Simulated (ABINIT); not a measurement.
# Beyond one shot: NaHO (R3m), part 2 of 2

How far does self-consistency move the gap of NaHO (R3m)?

ABINIT 10.8.3; LDA and many-body steps on it, plane waves. Known limits of the many-body steps: not at the basis limit; coarse k mesh.

So far. Step 10 (evGW, cycle 1): Against G0W0 in ABINIT (4×4×4 mesh, 29 bands, screening to 106.1 eV, Godby-Needs plasmon pole), the gap moves by +1.361 eV. Step 13 (evGW, cycle 2): Against the cycle before, the gap moves by +0.146 eV.

### Step 16. evGW, cycle 3

This step: evGW on LDA, plane waves, norm-conserving pseudopotentials.

run.abi reads:

```
acell 3*1.0 Angstrom
rprim 
  1.905653384186 1.100229494321 2.540512334809
  -1.905653384186 1.100229494321 2.540512334809
  0.000000000000 -2.200458988704 2.540512334782
ntypat 3
znucl 11 1 8
natom 3
typat 1 2 3
xred 
  0.014030000000 0.014030000000 0.014030000000
  0.613306000000 0.613306000000 0.613306000000
  0.485869000000 0.485869000000 0.485869000000
pp_dirpath "pseudos"
pseudos "Na.upf, H.upf, O.upf"
ecut 38
ngkpt 4 4 4
nshiftk 1
shiftk 0 0 0
kptopt 1
chksymbreak 0
istwfk *1
occopt 1
irdwfk 1
optdriver 4
nband 29
gwcalctyp 10
ecutsigx 38
symsigma 1
nkptgw 13
kptgw 
  0.0000000000 0.0000000000 0.0000000000
  0.2500000000 0.0000000000 0.0000000000
  0.5000000000 0.0000000000 0.0000000000
  0.2500000000 0.2500000000 0.0000000000
  0.5000000000 0.2500000000 0.0000000000
  -0.2500000000 0.2500000000 0.0000000000
  0.5000000000 0.5000000000 0.0000000000
  0.2500000000 0.2500000000 0.2500000000
  0.5000000000 0.2500000000 0.2500000000
  -0.2500000000 0.2500000000 0.2500000000
  0.5000000000 0.5000000000 0.2500000000
  -0.2500000000 0.5000000000 0.2500000000
  0.5000000000 0.5000000000 0.5000000000
bdgw 
  1 12
  1 12
  1 12
  1 12
  1 12
  1 12
  1 12
  1 12
  1 12
  1 12
  1 12
  1 12
  1 12
ecuteps 3.9
irdscr 1
ppmodel 1
irdqps 1
indata_prefix "in"
outdata_prefix "out"
tmpdata_prefix "tmp"
```

Run with:

```console
$ OMP_NUM_THREADS=1 mpirun -n 4 abinit run.abi > log
```

Elapsed: 25 s, on 4 MPI ranks of Intel Xeon Platinum 8488C (Sapphire Rapids), shared host; peak memory 0.85 GiB.

Numbers from this step:

- quasiparticle gap on the mesh: 7.509 eV
- gap of the density functional on the mesh: 3.075 eV
- k of the valence top: 0, 0, 0
- k of the conduction bottom: 0, 0, 0
- least direct quasiparticle gap on the computed points: 7.509 eV

Against the cycle before, the gap moves by +0.021 eV.

### Step 17. Screening, 4×4×4 mesh, 29 bands, screening to 106.1 eV

This step: RPA screening on LDA, plane waves, norm-conserving pseudopotentials.

run.abi reads:

```
acell 3*1.0 Angstrom
rprim 
  1.905653384186 1.100229494321 2.540512334809
  -1.905653384186 1.100229494321 2.540512334809
  0.000000000000 -2.200458988704 2.540512334782
ntypat 3
znucl 11 1 8
natom 3
typat 1 2 3
xred 
  0.014030000000 0.014030000000 0.014030000000
  0.613306000000 0.613306000000 0.613306000000
  0.485869000000 0.485869000000 0.485869000000
pp_dirpath "pseudos"
pseudos "Na.upf, H.upf, O.upf"
ecut 38
ngkpt 4 4 4
nshiftk 1
shiftk 0 0 0
kptopt 1
chksymbreak 0
istwfk *1
occopt 1
irdwfk 1
optdriver 3
nband 29
ecuteps 3.9
inclvkb 2
awtr 1
symchi 1
gwcalctyp 10
mbpt_sciss 4.976 eV
nqptdm 1
qptdm 
  0 0 0
indata_prefix "in"
outdata_prefix "out"
tmpdata_prefix "tmp"
```

The job ended after 2.4 s (4 MPI ranks; peak memory 0.13 GiB; 8.8 s of CPU time).

Numbers from this step:

| Property | Result |
| --- | --- |
| ε∞ with local fields, on this mesh, along the program's q direction | 1.918 |
| the same without local fields | 2.04 |
| plasma frequency | 26.27 eV |
| plane waves in the screening matrix | 77 |

This screening uses the functional's bands under a rigid shift, the mean opening of the cycle before.

### Step 18. Screening, 4×4×4 mesh, 29 bands, screening to 106.1 eV

This step: RPA screening on LDA from quasiparticle energies, plane waves, norm-conserving pseudopotentials.

run.abi: that of step 17 with these lines changed.

```diff
@@ -30,7 +30,18 @@
 symchi 1
+irdqps 1
 gwcalctyp 10
-mbpt_sciss 4.976 eV
-nqptdm 1
+nqptdm 12
 qptdm 
-  0 0 0
+  0.2500000000 0.0000000000 0.0000000000
+  0.5000000000 0.0000000000 0.0000000000
+  0.2500000000 0.2500000000 0.0000000000
+  0.5000000000 0.2500000000 0.0000000000
+  -0.2500000000 0.2500000000 0.0000000000
+  0.5000000000 0.5000000000 0.0000000000
+  0.2500000000 0.2500000000 0.2500000000
+  0.5000000000 0.2500000000 0.2500000000
+  -0.2500000000 0.2500000000 0.2500000000
+  0.5000000000 0.5000000000 0.2500000000
+  -0.2500000000 0.5000000000 0.2500000000
+  0.5000000000 0.5000000000 0.5000000000
 indata_prefix "in"
```

mrgscr.stdin reads:

```
2
merged
q0_SCR
out_SCR
1
```

Run with:

```console
$ OMP_NUM_THREADS=1 mpirun -n 4 abinit run.abi > log; mrgscr < mrgscr.stdin
```

Run time: 6.7 s. Hardware: 4 MPI ranks; peak memory 0.44 GiB; 26 s of CPU time.

Numbers from this step:

| Item | Value |
| --- | --- |
| plasma frequency | 26.27 eV |
| plane waves in the screening matrix | 77 |

This screening reads the quasiparticle levels of the cycle before.

### Step 19. evGW, cycle 4

This step: evGW on LDA, plane waves, norm-conserving pseudopotentials.

run.abi: that of step 18 with these lines changed.

```diff
@@ -24,12 +24,10 @@
 irdwfk 1
-optdriver 3
+optdriver 4
 nband 29
-ecuteps 3.9
-inclvkb 2
-awtr 1
-symchi 1
-irdqps 1
 gwcalctyp 10
-nqptdm 12
-qptdm 
+ecutsigx 38
+symsigma 1
+nkptgw 13
+kptgw 
+  0.0000000000 0.0000000000 0.0000000000
   0.2500000000 0.0000000000 0.0000000000
@@ -46,2 +44,20 @@
   0.5000000000 0.5000000000 0.5000000000
+bdgw 
+  1 12
+  1 12
+  1 12
+  1 12
+  1 12
+  1 12
+  1 12
+  1 12
+  1 12
+  1 12
+  1 12
+  1 12
+  1 12
+ecuteps 3.9
+irdscr 1
+ppmodel 1
+irdqps 1
 indata_prefix "in"
```

Run with:

```console
$ OMP_NUM_THREADS=1 mpirun -n 4 abinit run.abi > log
```

Run time: 25 s. Hardware: 4 MPI ranks; peak memory 0.85 GiB; 1.7 min of CPU time.

Numbers from this step:

| Item | Value |
| --- | --- |
| quasiparticle gap on the mesh | 7.513 eV |
| gap of the density functional on the mesh | 3.075 eV |
| k of the valence top | 0, 0, 0 |
| k of the conduction bottom | 0, 0, 0 |
| least direct quasiparticle gap on the computed points | 7.513 eV |

Against the cycle before, the gap moves by +0.004 eV.

### Step 20. Side by side

Times are wall times on 4 MPI ranks of Intel Xeon Platinum 8488C (Sapphire Rapids), shared host, good to a factor of about two. A run's time includes the screening step that it read.

```
           run   mesh  bands  screening cutoff (eV)  DFT gap (eV)  gap on the mesh (eV)  direct (eV)  ε∞ used   time
          G0W0  4×4×4     29                  106.1         3.075                 5.981        5.981     2.35  9.5 s
evGW0, cycle 1  4×4×4     29                  106.1         3.075                 6.571        6.571     2.35   32 s
evGW0, cycle 2  4×4×4     29                  106.1         3.075                 6.464        6.464     2.35   33 s
evGW0, cycle 3  4×4×4     29                  106.1         3.075                 6.459        6.459     2.35   33 s
 evGW, cycle 1  4×4×4     29                  106.1         3.075                 7.342        7.342     1.99   34 s
 evGW, cycle 2  4×4×4     29                  106.1         3.075                 7.488        7.488     1.93   35 s
 evGW, cycle 3  4×4×4     29                  106.1         3.075                 7.509        7.509     1.92   34 s
 evGW, cycle 4  4×4×4     29                  106.1         3.075                 7.513        7.513     1.92   34 s
```

### Step 21. Outcome

```yaml
g0w0: 5.981 eV
evgw0_cycle_1: 6.571 eV
evgw0_cycle_2: 6.464 eV
evgw0_cycle_3: 6.459 eV
evgw_cycle_1: 7.342 eV
evgw_cycle_2: 7.488 eV
evgw_cycle_3: 7.509 eV
evgw_cycle_4: 7.513 eV
known_limits: not at the basis limit; coarse k mesh
```

Only the bands that the input lists are updated; the others, empty or deep, keep the functional's energies or take a rigid shift. The evGW loop starts from the last levels of evGW0, so its cycles and time come on top of those. evGW0 ends at 6.46 eV, +0.48 eV from G0W0, after 3 cycles that took 76 s beside the first screening; the last moved the gap by 0.005 eV. evGW ends at 7.51 eV, +1.53 eV from G0W0, after 4 cycles that took 2.3 min beside the first screening; the last moved the gap by 0.004 eV. The first cycle of evGW0 takes the full correction, without the factor Z, so it overshoots the one-shot value. Bands and cutoff are finite, so the gap is not at the basis limit. The miss can reach some tenths of an eV and take either sign; the mesh is an error of its own. The 4×4×4 mesh is coarse for this cell, which bears on the long-range parts of exchange and screening. In the updated screening the q = 0 part is built from Kohn-Sham bands under a rigid shift, the other q from the quasiparticle levels.

[Paths, hosts, dates, memory and timing lines, banners, echoed tables and standing remarks are left out of the program output.]

[Logs are printed without paths, hosts, clocks, repeated set-up lines and the standing remarks that a program may print on its own settings, such as how far it seeks lower states.]

[Runs of the session that timed out or met a known fault of the program may be left out.]

[Hosts, paths, dates, database ids (printed as entryN), source tags and the programs' standing remarks are cut or masked in the printed files.]

[G0W0 gaps are taken among the corrected bands and points alone; a level outside them can change the order at an edge.]

[Where the unnamed code stands beside ABINIT at settings called matched, ABINIT's density can come from a denser mesh and the files from another edition; pairs whose starting gaps differed by over 0.03 eV were left out, so agreement reads better than it is.]
